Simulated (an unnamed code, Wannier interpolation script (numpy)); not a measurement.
# Fe: cost and accuracy of the Hall conductivities, part 2 of 3

Aim: repeat the whole chain for Fe with tighter settings, and see what each step buys.

unnamed code; PBEsol, plane waves, spinors with spin–orbit coupling; Wannier interpolation.

So far, gauge-invariant spread (Å²): step 3 (Wannier functions) 9.87; step 6 (the Wannier set) 10.5.

The database entry behind the starting cell differs from later determinations by our own check (an axis about 0.7 % long against later determinations), so it need not match the best structure at ambient conditions.

### 7. Berry-phase sums

Level of this step: Wannier interpolation of PBEsol plane-wave DFT on spinors with spin-orbit coupling, norm-conserving fully relativistic potentials; rigid bands, intrinsic parts; majority spin along the axis (Wannier interpolation script (numpy)).

The script again builds its own model from the overlaps and sums it.

Input file berry.in:

```
seed = w
model = projections
fermi_energy = 17.10912
temperature = 300
threads = 2
electrons = 8
moments = -0.000 -0.000 2.240
meshes = 28 28 28  56 56 56  91 91 91
reduce_mesh = true
outer_window = 8.8 61.87
frozen_window = 8.8 20.11
subspace_iterations = 15
spread_steps = 150
start = atomic
l_leaves_out = 2  # p shells of the metals
broadening = 0.1
plane = -0.0 -0.5 -0.5  0 1 0  0 0 1
plane_points = 61
node_window = 0.2
node_mesh = 14
tight_binding_limit = true
bands_file = bands.tsv
path = 0 0 0  0.5 -0.5 0.5  -0 0 0.5  0 0 0  0.25 0.25 0.25  0.5 -0.5 0.5
check_window = 1.5
```

Run with:

```bash
python berry.py berry.in
```

Numbers of over 12 decimals in the logs are rounded to 6 here.

The program printed:

```text
Wannier interpolation of Berry-phase quantities

 bands 44, functions 18, k-points 343 (7 7 7), neighbours 12
 states in the outer window: 28 to 34; frozen: 10 to 12
 subspace: Omega_I = 10.7617 A^2 after 15 iterations; least singular value of the projections 7.73e-02; spread descent 15 steps; share on the trial orbitals 0.9907
 total spread 17.5047 A^2
   n      centre (A)                     spread (A^2)
   1    0.0000    0.0000    0.0000     1.3996
   2    0.0000    0.0000    0.0000     1.4373
   3    0.0000    0.0000    0.0000     1.6081
   4    0.0000    0.0000    0.0000     1.6615
   5    0.0000    0.0000    0.0000     1.6081
   6    0.0000    0.0000    0.0000     1.6615
[...]
sums are averaged over 16 operations of the point group (8 with time reversal)
 Fermi level of the model for 8 electrons at 300 K: 17.1000 eV (-9 meV from the typed one)

 bands on the path within 1.5 eV of the Fermi level: miss against the run's own, r.m.s. 7.0 meV, largest 26 meV (696 levels)
 model ready after 9 s

 anomalous Hall conductivity at the Fermi level (S/cm)
   mesh            T = 0: yz          zx          xy    |  T: yz          zx          xy       seconds   points summed
   28   28   28          0.0         0.0      -745.7  |         0.0         0.0      -688.0       5.0     21952
   56   56   56          0.0         0.0      -731.2  |         0.0         0.0      -922.5       4.7     20237
   91   91   91          0.0         0.0      -841.6  |         0.0         0.0      -764.2      15.3     67228
 mesh 28 28 28: spin Hall z:xy x:yz y:zx      42.6     664.7     695.5; orbital    2306.3    2286.5    2349.1; Nernst   0.000   0.000  -1.366
 mesh 56 56 56: spin Hall z:xy x:yz y:zx     174.0     854.9     909.4; orbital    2324.0    2351.9    2352.8; Nernst   0.000   0.000   1.611
 mesh 91 91 91: spin Hall z:xy x:yz y:zx      92.9     607.7     598.9; orbital    2319.8    2332.9    2336.1; Nernst   0.000   0.000  -1.477
 without the off-diagonal position elements, mesh 56 56 56, at T:         0.0         0.0      -917.5
 largest part removed by the averaging on the shifted mesh 28 28 28 (noise of model and mesh): ahc 12, shc 341, ohc 42

 at the Fermi level, T = 300 K: states below 8.000, density of states 1.127 /eV a cell
 anomalous Nernst conductivity yz zx xy (A/(m K)):     0.000     0.000    -1.477
 plasma energies xx yy zz (eV):    6.209    6.209    6.182
 spin moment of the model (muB):    0.000    0.000    2.314
 orbital moment about the atoms (muB):   0.0000   0.0000   0.0554
 spin Hall conductivity ((hbar/e) S/cm); rows current, columns field
   x         0.0        0.0        0.0
             0.0        0.0      607.7
             0.0     -598.9        0.0
   y         0.0        0.0     -607.7
             0.0        0.0        0.0
           598.9        0.0        0.0
   z         0.0       92.9        0.0
           -92.9        0.0        0.0
             0.0        0.0        0.0
 orbital (atom-centred) Hall conductivity ((hbar/e) S/cm); rows current, columns field
   x         0.0        0.0        0.0
             0.0        0.0     2332.9
             0.0    -2336.1        0.0
   y         0.0        0.0    -2332.9
             0.0        0.0        0.0
          2336.1        0.0        0.0
   z         0.0     2319.8        0.0
         -2319.8        0.0        0.0
             0.0        0.0        0.0
[...]
curvature map on 61 x 61 points: largest |Omega| x y z (A^2)       25.6       25.6       16.6

 touching points of neighbouring bands within 0.2 eV: 33 found (3 s; the search isn't exhaustive)
    k (fractional)              lower band  E-EF (eV)  Chern number
  -0.1589   0.1589   0.1764        8      -0.055 line or unresolved
   0.1589  -0.1589   0.1764        8      -0.055 line or unresolved
   0.1225  -0.1225  -0.1127        8      -0.096 line or unresolved
  -0.1225   0.1225  -0.1127        8      -0.096 line or unresolved
   0.0858  -0.0858   0.0926        8      -0.096 line or unresolved
  -0.0858   0.0858   0.0926        8      -0.096 line or unresolved
  -0.0780   0.0780  -0.0746        8      -0.094 line or unresolved
   0.0780  -0.0780  -0.0746        8      -0.094 line or unresolved
   0.0832  -0.0832   0.0783        8      -0.095 line or unresolved
  -0.1638   0.1638   0.1887        8      -0.050 line or unresolved
   0.1638  -0.1638   0.1887        8      -0.050 line or unresolved
   0.2449  -0.2449   0.4908        7       0.160 line or unresolved
  -0.2449   0.2449   0.4908        7       0.160 line or unresolved
   0.1822  -0.1822   0.1620        8      -0.050 line or unresolved
  -0.1822   0.1822   0.1620        8      -0.050 line or unresolved
   0.0343   0.0343  -0.0343        9      -0.052       -1
   0.2221  -0.2221  -0.4172        7      -0.037 line or unresolved
  -0.2221   0.2221  -0.4172        7      -0.037 line or unresolved
  -0.4707  -0.4707   0.4707        6       0.014       +1
  -0.2444   0.2444  -0.4847        7       0.156 line or unresolved
   0.2444  -0.2444  -0.4847        7       0.156 line or unresolved
   0.0744  -0.0744   0.0776        8      -0.094 line or unresolved
  -0.4229   0.4229   0.2251        7      -0.012 line or unresolved
   0.4229  -0.4229   0.2251        7      -0.012 line or unresolved
  -0.4983   0.4983  -0.2452        7       0.163 line or unresolved
   0.4983  -0.4983  -0.2452        7       0.163 line or unresolved
   0.4632  -0.4632  -0.2407        7       0.121 line or unresolved
  -0.4632   0.4632  -0.2407        7       0.121 line or unresolved
   0.2404  -0.2404  -0.4620        7       0.119 line or unresolved
  -0.2404   0.2404  -0.4620        7       0.119 line or unresolved
  -0.2213   0.2213   0.2261        9       0.135 line or unresolved
   0.2213  -0.2213   0.2261        9       0.135 line or unresolved
  -0.0343  -0.0343   0.0343        9      -0.052       +1

 done after 42 s
```

Run time: 42 s. Hardware: 2 threads of Arm Neoverse V2, shared host; peak memory 0.63 GiB.

The model follows the run's bands within 1.5 eV of the Fermi energy to 7.0 meV r.m.s. and 26 meV at worst, inside the 50 and 400 meV that were set as limits.

On the meshes from coarse to fine the Hall conductivity along the spin axis at 300 K reads -688, -923 and -764 S/cm. The last step changes it by about 21 %, so the sum is not converged.

On the meshes from coarse to fine the spin Hall component z:xy at 300 K reads 43, 174 and 93 (hbar/e) S/cm. The last step changes it by about 87 %, so the sum is not converged.

### 8. SCF on spinors, the unnamed code

The chain is run anew with the cutoff, the self-consistent mesh, the Wannier mesh and the top of the frozen window raised together, so their effects aren't told apart.

Starting order: parallel moments, majority spin along (0.00, 0.00, 1.00).

Input file input.yaml:

```yaml
crystal:
  lattice:
    - [-1.443, 1.443, 1.443]
    - [1.443, -1.443, 1.443]
    - [1.443, 1.443, -1.443]
  atoms:
    - { symbol: Fe, position: [0.0, 0.0, 0.0], spin: 2.8, spin_axis: [0.0, 0.0, 1.0] }
kpoints:
  mp_grid: { grid: [13, 13, 13] }
  band_path:
    path:
      - [0.0, 0.0, 0.0]
      - [0.5, -0.5, 0.5]
      - [0.0, 0.0, 0.5]
      - [0.0, 0.0, 0.0]
      - [0.25, 0.25, 0.25]
      - [0.5, -0.5, 0.5]
    npoints: 15
scf:
  occupations: { method: fermi_dirac, width: 0.05 }
  n_extra_bands: 12
  max_iter: 120
hamiltonian:
  xc: pbesol
  pseudopotentials: { kind: nc_fr }
magnetization:
  noncollinear: true
  spin_orbit: true
basis:
  ecutwfc: 1220.0
output:
  write_bands: true
  eigenvalues: true
checkpoint:
  write: ck
```

Run with:

```bash
dft run input.yaml --threads 2 --pin off --max-ram 5120MiB --backend cpu --events-out ev --progress --plain --runs-dir out
```

The program printed:

```text
[...]
Crystal: 1 atoms, lattice volume = 12.019 Å³
Basis set: ecut = 1220 eV, 1157 PW (Γ)
Bands: 28, of which v1, the nominal top of the filled ones, is band 16 counted from 1 (15 counted from 0)
Symmetry: 8 space group operations + 8 with time reversal
[...]
k-points: 196 of 2197 (time reversal used)
[...]
k-point 0: bands = [... 12 lower, 14.8754, 16.0189, 16.0265, 17.0925, 17.1147, 17.1457, 18.9791, 18.9807, ... 8 higher]
  k-point 1: bands = [... 12 lower, 14.9723, 15.9596, 16.0315, 17.0392, 17.0982, 17.2569, 18.8976, 18.9864, ... 8 higher]
  k-point 2: bands = [... 12 lower, 15.3167, 15.8542, 16.0487, 16.8342, 17.0123, 17.6412, 18.7374, 19.0073, ... 8 higher]
  k-point 195: bands = [... 12 lower, 16.9872, 17.0029, 17.0794, 19.5389, 19.5508, 19.6574, 25.6840, 26.1256, ... 8 higher]
[key lines of the parts left out:]
SCF converged after 12 iterations
Magnetization: |M| = 2.3752 μB,  M = (-0.0000, +0.0000, +2.3752) μB
Free energy (F): -3406.854022 eV
Fermi energy:    17.122845 eV
```

It took 39 s on 2 threads; peak memory 0.6 GiB.

Read from the output:

| Item | Value |
| --- | --- |
| Fermi energy | 17.12 eV |
| magnetization | 2.375 μB |

The run ends ferromagnetic, in the typed pattern.

Against the run before, the free energy moves by -180 meV an atom.

### 9. The Wannier set

The Wannier step is made anew for this run.

Trial orbitals: Fe 4s, Fe 4p and Fe 3d (18 spinor functions). The windows are counted from the Fermi energy of the run before: outer to 47.4 eV above it, frozen to 4.0 eV.

input.yaml, the sections that differ from step 8:

```yaml
kpoints:
  mp_grid: { grid: [13, 13, 13] }
checkpoint:
  read: ck
  post_process_only: true
output:
  wannier:
    kmesh: [8, 8, 8]
    projections:
      - { species: Fe, l: s, shell: 4 }
      - { species: Fe, l: p, shell: 4 }
      - { species: Fe, l: d, shell: 3 }
    seedname: w
    disentanglement:
      window: [8.78, 64.54]
      frozen_window: [8.78, 21.12]
      conv_tol: 1.0e-07
      mix: 1.0
    minimise: true
    conv_tol: 1.0e-05
    max_iter: 1500
    write_tb: true
    ahc: { kmesh: [24, 24, 24], sigma_tolerance_s_per_cm: 10.0 }
# crystal, scf, hamiltonian, magnetization, basis: as in step 8
```

The program printed:

```text
[...]
Fe: the file doesn't list 4p, so it is added from the neutral free atom
[...]
Crystal: 1 atoms, lattice volume = 12.019 Å³
Basis set: ecut = 1220 eV, 1157 PW (Γ)
Bands: 28, of which v1, the nominal top of the filled ones, is band 16 counted from 1 (15 counted from 0)
Symmetry: 8 space group operations + 8 with time reversal
[...]
k-points: 196 of 2197 (time reversal used)
[...]
k-point 0: bands = [... 12 lower, 14.8754, 16.0189, 16.0265, 17.0925, 17.1147, 17.1457, 18.9791, 18.9807, ... 8 higher]
  k-point 1: bands = [... 12 lower, 14.9723, 15.9596, 16.0315, 17.0392, 17.0982, 17.2569, 18.8976, 18.9864, ... 8 higher]
  k-point 2: bands = [... 12 lower, 15.3167, 15.8542, 16.0487, 16.8342, 17.0123, 17.6412, 18.7374, 19.0073, ... 8 higher]
  k-point 195: bands = [... 12 lower, 16.9872, 17.0029, 17.0794, 19.5389, 19.5508, 19.6574, 25.6840, 26.1256, ... 8 higher]
[...]
[key lines of the parts left out:]
Magnetization: |M| = 2.3752 μB,  M = (-0.0000, +0.0000, +2.3752) μB
Free energy (F): -3406.854022 eV
Fermi energy:    17.122845 eV
```

Run time: 2 min. Hardware: 2 threads; peak memory 1.9 GiB; 3.9 min of CPU time.

Numbers from this step:

| Item | Value |
| --- | --- |
| gauge-invariant spread | 10.60 Å² |
| total spread | 13.11 Å² |
| line searches of the spread | 45 |
| subspace iterations | 52 |
| mean miss of frozen states between mesh points | 0.003507 eV |

The run warns that some states missed the solver's threshold; the test on the path below shows whether that reached the model.

(Continued in part 3 of 3.)

[Logs and program files are shortened in this print: banners, set-up blocks, solver, clock and traceback lines can be left out without a mark of their own.]

[Logs are printed without paths, hosts, clocks, repeated set-up lines and the standing remarks that a program may print on its own settings, such as how far it seeks lower states.]

[Hosts, paths, dates, database ids (printed as entryN), source tags and the programs' standing remarks are cut or masked in the printed files.]

[Where a cell is said to come from a database of computed structures, the database is the Materials Project.]

[Lattice constants of own cells that a recipe calls measured were typed without a cited source.]
